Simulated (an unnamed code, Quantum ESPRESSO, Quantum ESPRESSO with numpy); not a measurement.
# MgS: band edges in two programs, part 2 of 4

How far can the band-edge numbers of MgS be trusted? Compute them twice, with different programs.

Quantum ESPRESSO 7.5 and the unnamed code; DFT PBEsol, scalar-relativistic, plane waves, GBRV ultrasoft pseudopotentials (the session's first sound run).

So far, gap on the ground-state mesh (eV): step 2 (ground state, Quantum ESPRESSO) 3.33.

## 3. Bands over the whole zone, Quantum ESPRESSO

Transport needs the bands over the whole zone. They are solved at fixed density on 20×20×20 points, with empty bands.

The input, nscf.in:

```
&control
  verbosity = 'high'
   calculation = 'nscf'
   prefix = 'x'
   outdir = './tmp'
   pseudo_dir = './pseudo'
/
&system
  nbnd = 16
   ibrav = 0
   nat = 2
   ntyp = 2
   ecutwfc = 45.0
   ecutrho = 270.0
   occupations = 'fixed'
/
&electrons
  diago_full_acc = .true.
  diago_thr_init = 1.0d-9
   conv_thr = 1.0d-12
   mixing_beta = 0.7
   electron_maxstep = 100
/
ATOMIC_SPECIES
 Mg     24.3050  Mg.upf
 S      32.0600  S.upf
CELL_PARAMETERS angstrom
     0.000000000    2.824188178    2.824188178
     2.824188178    0.000000000    2.824188178
     2.824188178    2.824188178    0.000000000
ATOMIC_POSITIONS crystal
 Mg     0.000000000   0.000000000   0.000000000
 S      0.750000000   0.750000000   0.750000000
K_POINTS automatic
 20 20 20 0 0 0
```

Started as:

```sh
$ OMP_NUM_THREADS=1 mpirun -n 4 pw.x -nk 4 -in nscf.in > nscf.out
```

The log of the run:

```text
[banner, memory and clock lines left out]
Program PWSCF v.7.5

     Atomic positions and unit cell read from directory:
     ./tmp/x.save/

     Message from routine setup:
     using ibrav=0 with symmetry is DISCOURAGED, use correct ibrav instead

     G-vector sticks info

     bravais-lattice index     =            0
     lattice parameter (alat)  =       7.5476  a.u.
     unit-cell volume          =     304.0237 (a.u.)^3
     number of atoms/cell      =            2
     number of atomic types    =            2
     number of electrons       =        16.00
     number of Kohn-Sham states=           16
     kinetic-energy cutoff     =      45.0000  Ry
     charge density cutoff     =     270.0000  Ry
     Exchange-correlation= SLA  PW   PSX  PSC
                           (   1   4  10   8   0   0   0)

     celldm(1)=   7.547576  celldm(2)=   0.000000  celldm(3)=   0.000000
     celldm(4)=   0.000000  celldm(5)=   0.000000  celldm(6)=   0.000000

     crystal axes: (cart. coord. in units of alat)
               a(1) = (   0.000000   0.707107   0.707107 )
               a(2) = (   0.707107   0.000000   0.707107 )
               a(3) = (   0.707107   0.707107   0.000000 )

     reciprocal axes: (cart. coord. in units 2 pi/alat)
               b(1) = ( -0.707107  0.707107  0.707107 )
               b(2) = (  0.707107 -0.707107  0.707107 )
               b(3) = (  0.707107  0.707107 -0.707107 )

     PseudoPot. # 1 for Mg read from file:
     ./pseudo/Mg.upf
     Pseudo is Ultrasoft, Zval = 10.0
     Using radial grid of  821 points,  7 beta functions with:
                l(1) =   0
                l(2) =   0
                l(3) =   0
                l(4) =   1
                l(5) =   1
                l(6) =   2
                l(7) =   2
     Q(r) pseudized with  8 coefficients,  rinner =    1.200   1.200   1.200
                                                       1.200   1.200

     PseudoPot. # 2 for S  read from file:
     ./pseudo/S.upf
     Pseudo is Ultrasoft + core correction, Zval =  6.0
     Using radial grid of  907 points,  6 beta functions with:
                l(1) =   0
                l(2) =   0
                l(3) =   1
                l(4) =   1
                l(5) =   2
                l(6) =   2
     Q(r) pseudized with  8 coefficients,  rinner =    1.300   1.300   1.300
                                                       1.300   1.300

     atomic species   valence    mass     pseudopotential
     Mg               10.00    24.30500     Mg( 1.00)
     S                 6.00    32.06000     S ( 1.00)

     24 Sym. Ops. (no inversion) found

   Cartesian axes

     site n.     atom                  positions (alat units)
         1        Mg     tau(   1) = (   0.0000000   0.0000000   0.0000000  )
         2        S      tau(   2) = (   1.0606602   1.0606602   1.0606602  )

   Crystallographic axes

     site n.     atom                  positions (cryst. coord.)
         1        Mg     tau(   1) = (  0.0000000  0.0000000  0.0000000  )
         2        S      tau(   2) = (  0.7500000  0.7500000  0.7500000  )

     number of k points=   256
                       cart. coord. in units 2pi/alat
        k(    1) = (   0.0000000   0.0000000   0.0000000), wk =   0.0002500
        k(    2) = (   0.0353553   0.0353553  -0.0353553), wk =   0.0020000
        k(    3) = (   0.0707107   0.0707107  -0.0707107), wk =   0.0020000
        k(    4) = (   0.1060660   0.1060660  -0.1060660), wk =   0.0020000
        k(    5) = (   0.1414214   0.1414214  -0.1414214), wk =   0.0020000
        k(    6) = (   0.1767767   0.1767767  -0.1767767), wk =   0.0020000
        [...]

                       cryst. coord.
        k(    1) = (   0.0000000   0.0000000   0.0000000), wk =   0.0002500
        k(    2) = (  -0.0000000  -0.0000000   0.0500000), wk =   0.0020000
        k(    3) = (  -0.0000000  -0.0000000   0.1000000), wk =   0.0020000
        k(    4) = (   0.0000000   0.0000000   0.1500000), wk =   0.0020000
        k(    5) = (  -0.0000000  -0.0000000   0.2000000), wk =   0.0020000
        k(    6) = (   0.0000000   0.0000000   0.2500000), wk =   0.0020000
        [...]

     Dense  grid:    22899 G-vectors     FFT dimensions: (  40,  40,  40)

     Smooth grid:    12339 G-vectors     FFT dimensions: (  36,  36,  36)

     The potential is recalculated from file :
     ./tmp/x.save/charge-density

     Starting wfcs are    9 randomized atomic wfcs +    7 random wfcs

     Band Structure Calculation
     Davidson diagonalization with overlap

     Computing kpt #:     1  of    64 on this pool

     Computing kpt #:     2  of    64 on this pool

     Computing kpt #:     3  of    64 on this pool

     Computing kpt #:     4  of    64 on this pool

     Computing kpt #:     5  of    64 on this pool

     Computing kpt #:     6  of    64 on this pool

     Computing kpt #:     7  of    64 on this pool

     Computing kpt #:     8  of    64 on this pool

     Computing kpt #:     9  of    64 on this pool

     Computing kpt #:    10  of    64 on this pool

     Computing kpt #:    11  of    64 on this pool

     Computing kpt #:    12  of    64 on this pool

     Computing kpt #:    13  of    64 on this pool

     Computing kpt #:    14  of    64 on this pool

     Computing kpt #:    15  of    64 on this pool

     Computing kpt #:    16  of    64 on this pool

[...]
Computing kpt #:    57  of    64 on this pool

     Computing kpt #:    58  of    64 on this pool

     Computing kpt #:    59  of    64 on this pool

     Computing kpt #:    60  of    64 on this pool

     Computing kpt #:    61  of    64 on this pool

     Computing kpt #:    62  of    64 on this pool

     Computing kpt #:    63  of    64 on this pool

     Computing kpt #:    64  of    64 on this pool

     ethr =  1.00E-09,  avg # of iterations = 34.5

     End of band structure calculation

          k = 0.0000 0.0000 0.0000 (  1471 PWs)   bands (ev):

   -70.4134 -37.3775 -37.3775 -37.3775  -8.2874   3.0042   3.0042   3.0042
     6.3328  10.8659  10.8659  10.8659  13.7262  13.7262  16.6210  16.8041

          k = 0.0354 0.0354-0.0354 (  1498 PWs)   bands (ev):

   -70.4134 -37.3776 -37.3775 -37.3775  -8.2725   2.8680   2.9950   2.9950
     6.4674  10.8256  10.9002  10.9002  13.6182  13.6182  16.5167  16.8952

          k = 0.0707 0.0707-0.0707 (  1522 PWs)   bands (ev):

   -70.4134 -37.3779 -37.3776 -37.3776  -8.2289   2.5199   2.9686   2.9686
     6.8045  10.7283  10.9904  10.9904  13.3803  13.3803  16.1689  17.2800

          k = 0.1061 0.1061-0.1061 (  1528 PWs)   bands (ev):

   -70.4134 -37.3782 -37.3777 -37.3777  -8.1591   2.0646   2.9286   2.9286
     7.2187  10.6326  11.0938  11.0938  13.1689  13.1689  15.7521  17.8863

     [... levels at further points cut ...]
          k =-0.7071 0.3536 0.0000 (  1564 PWs)   bands (ev):

   -70.4133 -37.3798 -37.3792 -37.3786  -7.3429   0.6712   1.1193   1.6387
     8.3882  10.9078  11.0566  11.4394  15.5836  16.6682  16.7102  17.9873

     highest occupied, lowest unoccupied level (ev):     3.0042    6.3328

     XML data file, pseudopotentials, collected wavefunctions
```

This step gave:

- gap on the band mesh: 3.329 eV

## 4. Effective masses, Quantum ESPRESSO

Central differences along 13 directions give the curvature at each extremum. Two step lengths are used, which the caption names.

bands.in, as its differences from nscf.in of step 3:

```diff
@@ -2,3 +2,3 @@
   verbosity = 'high'
-   calculation = 'nscf'
+   calculation = 'bands'
    prefix = 'x'
@@ -33,3 +33,12 @@
  S      0.750000000   0.750000000   0.750000000
-K_POINTS automatic
- 20 20 20 0 0 0
+K_POINTS crystal
+ 159
+   0.000000000  0.000000000  0.000000000 1
+   0.000000000  0.003595868  0.003595868 1
+   0.003595868  0.000000000  0.003595868 1
+   0.003595868  0.003595868  0.000000000 1
+   0.002542663  0.002542663  0.005085325 1
+  -0.002542663  0.002542663  0.000000000 1
+   0.002542663  0.005085325  0.002542663 1
+  -0.002542663  0.000000000  0.002542663 1
+      [... 151 more points cut here ...]
```

Started as:

```sh
$ OMP_NUM_THREADS=1 mpirun -n 4 pw.x -nk 4 -in bands.in > bands.out
```

The log of the run:

```text
[banner, memory and clock lines left out]
Program PWSCF v.7.5

     Atomic positions and unit cell read from directory:
     ./tmp/x.save/

     Message from routine setup:
     using ibrav=0 with symmetry is DISCOURAGED, use correct ibrav instead

     G-vector sticks info

     bravais-lattice index     =            0
     lattice parameter (alat)  =       7.5476  a.u.
     unit-cell volume          =     304.0237 (a.u.)^3
     number of atoms/cell      =            2
     number of atomic types    =            2
     number of electrons       =        16.00
     number of Kohn-Sham states=           16
     kinetic-energy cutoff     =      45.0000  Ry
     charge density cutoff     =     270.0000  Ry
     Exchange-correlation= SLA  PW   PSX  PSC
                           (   1   4  10   8   0   0   0)

     celldm(1)=   7.547576  celldm(2)=   0.000000  celldm(3)=   0.000000
     celldm(4)=   0.000000  celldm(5)=   0.000000  celldm(6)=   0.000000

     crystal axes: (cart. coord. in units of alat)
               a(1) = (   0.000000   0.707107   0.707107 )
               a(2) = (   0.707107   0.000000   0.707107 )
               a(3) = (   0.707107   0.707107   0.000000 )

     reciprocal axes: (cart. coord. in units 2 pi/alat)
               b(1) = ( -0.707107  0.707107  0.707107 )
               b(2) = (  0.707107 -0.707107  0.707107 )
               b(3) = (  0.707107  0.707107 -0.707107 )

     PseudoPot. # 1 for Mg read from file:
     ./pseudo/Mg.upf
     Pseudo is Ultrasoft, Zval = 10.0
     Using radial grid of  821 points,  7 beta functions with:
                l(1) =   0
                l(2) =   0
                l(3) =   0
                l(4) =   1
                l(5) =   1
                l(6) =   2
                l(7) =   2
     Q(r) pseudized with  8 coefficients,  rinner =    1.200   1.200   1.200
                                                       1.200   1.200

     PseudoPot. # 2 for S  read from file:
     ./pseudo/S.upf
     Pseudo is Ultrasoft + core correction, Zval =  6.0
     Using radial grid of  907 points,  6 beta functions with:
                l(1) =   0
                l(2) =   0
                l(3) =   1
                l(4) =   1
                l(5) =   2
                l(6) =   2
     Q(r) pseudized with  8 coefficients,  rinner =    1.300   1.300   1.300
                                                       1.300   1.300

     atomic species   valence    mass     pseudopotential
     Mg               10.00    24.30500     Mg( 1.00)
     S                 6.00    32.06000     S ( 1.00)

     24 Sym. Ops. (no inversion) found

   Cartesian axes

     site n.     atom                  positions (alat units)
         1        Mg     tau(   1) = (   0.0000000   0.0000000   0.0000000  )
         2        S      tau(   2) = (   1.0606602   1.0606602   1.0606602  )

   Crystallographic axes

     site n.     atom                  positions (cryst. coord.)
         1        Mg     tau(   1) = (  0.0000000  0.0000000  0.0000000  )
         2        S      tau(   2) = (  0.7500000  0.7500000  0.7500000  )

     number of k points=   159
                       cart. coord. in units 2pi/alat
        k(    1) = (   0.0000000   0.0000000   0.0000000), wk =   0.0125786
        k(    2) = (   0.0050853  -0.0000000   0.0000000), wk =   0.0125786
        k(    3) = (  -0.0000000   0.0050853   0.0000000), wk =   0.0125786
        k(    4) = (   0.0000000  -0.0000000   0.0050853), wk =   0.0125786
        k(    5) = (   0.0035959   0.0035959   0.0000000), wk =   0.0125786
        k(    6) = (   0.0035959  -0.0035959   0.0000000), wk =   0.0125786
        [...]

                       cryst. coord.
        k(    1) = (   0.0000000   0.0000000   0.0000000), wk =   0.0125786
        k(    2) = (   0.0000000   0.0035959   0.0035959), wk =   0.0125786
        k(    3) = (   0.0035959   0.0000000   0.0035959), wk =   0.0125786
        k(    4) = (   0.0035959   0.0035959   0.0000000), wk =   0.0125786
        k(    5) = (   0.0025427   0.0025427   0.0050853), wk =   0.0125786
        k(    6) = (  -0.0025427   0.0025427  -0.0000000), wk =   0.0125786
        [...]

     Dense  grid:    22899 G-vectors     FFT dimensions: (  40,  40,  40)

     Smooth grid:    12339 G-vectors     FFT dimensions: (  36,  36,  36)

     The potential is recalculated from file :
     ./tmp/x.save/charge-density

     Starting wfcs are    9 randomized atomic wfcs +    7 random wfcs

     Band Structure Calculation
     Davidson diagonalization with overlap

     Computing kpt #:     1  of    40 on this pool

     Computing kpt #:     2  of    40 on this pool

     Computing kpt #:     3  of    40 on this pool

     Computing kpt #:     4  of    40 on this pool

     Computing kpt #:     5  of    40 on this pool

     Computing kpt #:     6  of    40 on this pool

     Computing kpt #:     7  of    40 on this pool

     Computing kpt #:     8  of    40 on this pool

     Computing kpt #:     9  of    40 on this pool

     Computing kpt #:    10  of    40 on this pool

     Computing kpt #:    11  of    40 on this pool

     Computing kpt #:    12  of    40 on this pool

     Computing kpt #:    13  of    40 on this pool

     Computing kpt #:    14  of    40 on this pool

     Computing kpt #:    15  of    40 on this pool

     Computing kpt #:    16  of    40 on this pool

[...]
Computing kpt #:    33  of    40 on this pool

     Computing kpt #:    34  of    40 on this pool

     Computing kpt #:    35  of    40 on this pool

     Computing kpt #:    36  of    40 on this pool

     Computing kpt #:    37  of    40 on this pool

     Computing kpt #:    38  of    40 on this pool

     Computing kpt #:    39  of    40 on this pool

     Computing kpt #:    40  of    40 on this pool

     ethr =  1.00E-09,  avg # of iterations = 53.6

     End of band structure calculation

          k = 0.0000 0.0000 0.0000 (  1471 PWs)   bands (ev):

   -70.4134 -37.3775 -37.3775 -37.3775  -8.2874   3.0042   3.0042   3.0042
     6.3328  10.8659  10.8659  10.8659  13.7262  13.7262  16.6210  16.8041

          k = 0.0051-0.0000 0.0000 (  1471 PWs)   bands (ev):

   -70.4134 -37.3775 -37.3775 -37.3775  -8.2873   3.0034   3.0040   3.0040
     6.3338  10.8654  10.8663  10.8663  13.7244  13.7264  16.6207  16.8045

          k =-0.0000 0.0051 0.0000 (  1471 PWs)   bands (ev):

   -70.4134 -37.3775 -37.3775 -37.3775  -8.2873   3.0034   3.0040   3.0040
     6.3338  10.8654  10.8663  10.8663  13.7244  13.7264  16.6207  16.8045

          k = 0.0000-0.0000 0.0051 (  1471 PWs)   bands (ev):

   -70.4134 -37.3775 -37.3775 -37.3775  -8.2873   3.0034   3.0040   3.0040
     6.3338  10.8654  10.8663  10.8663  13.7244  13.7264  16.6207  16.8045

     [... levels at further points cut ...]
          k = 0.0110-0.0110-0.0110 (  1471 PWs)   bands (ev):

   -70.4134 -37.3775 -37.3775 -37.3775  -8.2859   2.9904   3.0033   3.0033
     6.3465  10.8618  10.8693  10.8693  13.7149  13.7149  16.6156  16.8074

     XML data file, pseudopotentials, collected wavefunctions
```

This step gave:

| Item | Value |
| --- | --- |
| gap | 3.329 eV |
| least direct gap at the extrema | 3.329 eV |

Principal masses from central differences at 0.008 and 0.03 1/Å; none where several bands meet, where no mass tensor could be fitted or where the gap at the point is too small for a parabola; 0.04 and 0.08 1/Å away from Γ, extrapolated to zero step, since the plane-wave count jumps with k. Band extrema:

| band | point | k1 | k2 | k3 | valleys in the zone | degeneracy | E - E_VBM (eV) | direct gap there (eV) | m1 (m_e) | m2 (m_e) | m3 (m_e) | DOS mass of one valley (m_e) | conductivity mass (m_e) | non-parabolicity (1/eV) |
| --- | --- | --- | --- | --- | --- | --- | --- | --- | --- | --- | --- | --- | --- | --- |
| conduction | Γ | 0 | 0 | 0 | 1 | 1 | 3.329 | 3.329 | 0.25 | 0.25 | 0.25 | 0.25 | 0.25 | - |
| conduction | X | 0 | 0.5 | 0.5 | 3 | 1 | 3.704 | 4.758 | 0.381 | 0.381 | 0.6 | 0.443 | 0.434 | - |
| valence | Γ | 0 | 0 | 0 | 1 | 3 | 0 | 3.329 | - | - | - | - | - | - |

Cartesian directions of the cell. Directional masses, by row:

| band | point | branch from the edge | offset from the edge (eV) | m along 100 (m_e) | m along 010 (m_e) | m along 001 (m_e) | m along 110 (m_e) | m along 101 (m_e) | m along 011 (m_e) | m along 111 (m_e) |
| --- | --- | --- | --- | --- | --- | --- | --- | --- | --- | --- |
| conduction | Γ | 1 | 0 | 0.25 | 0.25 | 0.25 | 0.25 | 0.25 | 0.25 | 0.25 |
| conduction | X | 1 | 0 | 0.6 | 0.381 | 0.381 | 0.466 | 0.466 | 0.381 | 0.434 |
| valence | Γ | 1 | 0 | 1.45 | 1.45 | 1.45 | 19.5 | 19.5 | 19.5 | 3.8 |
| valence | Γ | 2 | 0 | 1.45 | 1.45 | 1.45 | 1.45 | 1.45 | 1.45 | 3.8 |
| valence | Γ | 3 | 0 | 0.314 | 0.314 | 0.314 | 0.262 | 0.262 | 0.262 | 0.248 |

The refined gap is 3.329 eV, within a few meV of the value on the ground-state mesh. The valence top is threefold here, which spin–orbit coupling would split.

## 5. Transport from the interpolated bands, Quantum ESPRESSO

Boltzmann transport with one relaxation time: doping only moves the chemical potential, and τ drops out of the Seebeck and Hall coefficients.

This step: DFT PBEsol, scalar-relativistic, plane waves, GBRV ultrasoft pseudopotentials (Quantum ESPRESSO with numpy post-processing).

This step gave:

* hole density-of-states mass at 300 K: 6.05 m_e, all valleys
* electron density-of-states mass at 300 K: 0.259 m_e, all valleys; rough where light
* gap used: 3.329 eV

Mean of the diagonal. The Seebeck coefficient by n-type doping:

| n-type doping (cm^-3) | 300 K (μV/K) | 600 K (μV/K) | 900 K (μV/K) |
| --- | --- | --- | --- |
| 1.0e17 | -516 | -607 | -677 |
| 1.0e18 | -319 | -409 | -479 |
| 3.0e18 | -228 | -317 | -386 |
| 1.0e19 | -138 | -219 | -287 |
| 3.0e19 | -76.3 | -142 | -207 |
| 1.0e20 | -39.7 | -91.8 | -147 |
| 3.0e20 | -47.5 | -86.1 | -121 |
| 1.0e21 | -29.1 | -57.1 | -82.6 |

Mean of the diagonal. The Seebeck coefficient by p-type doping:

| p-type doping (cm^-3) | 300 K (μV/K) | 600 K (μV/K) | 900 K (μV/K) |
| --- | --- | --- | --- |
| 1.0e17 | 912 | 1000 | 1052 |
| 1.0e18 | 713 | 801 | 854 |
| 3.0e18 | 619 | 707 | 759 |
| 1.0e19 | 515 | 603 | 656 |
| 3.0e19 | 421 | 509 | 561 |
| 1.0e20 | 318 | 405 | 458 |
| 3.0e20 | 228 | 312 | 364 |
| 1.0e21 | 137 | 214 | 263 |

Settings: bands on 20×20×20 points, 1607 star functions (5 a point), sums on 120×120×120; no shift of the gap.

(Part 2 of 4 ends here.)

[Launcher and loader lines and one remark on files are left out of these logs.]

[Logs are printed without paths, hosts, clocks, repeated set-up lines and the standing remarks that a program may print on its own settings, such as how far it seeks lower states.]

[Hosts, paths, dates, database ids (printed as entryN), source tags and the programs' standing remarks are cut or masked in the printed files.]
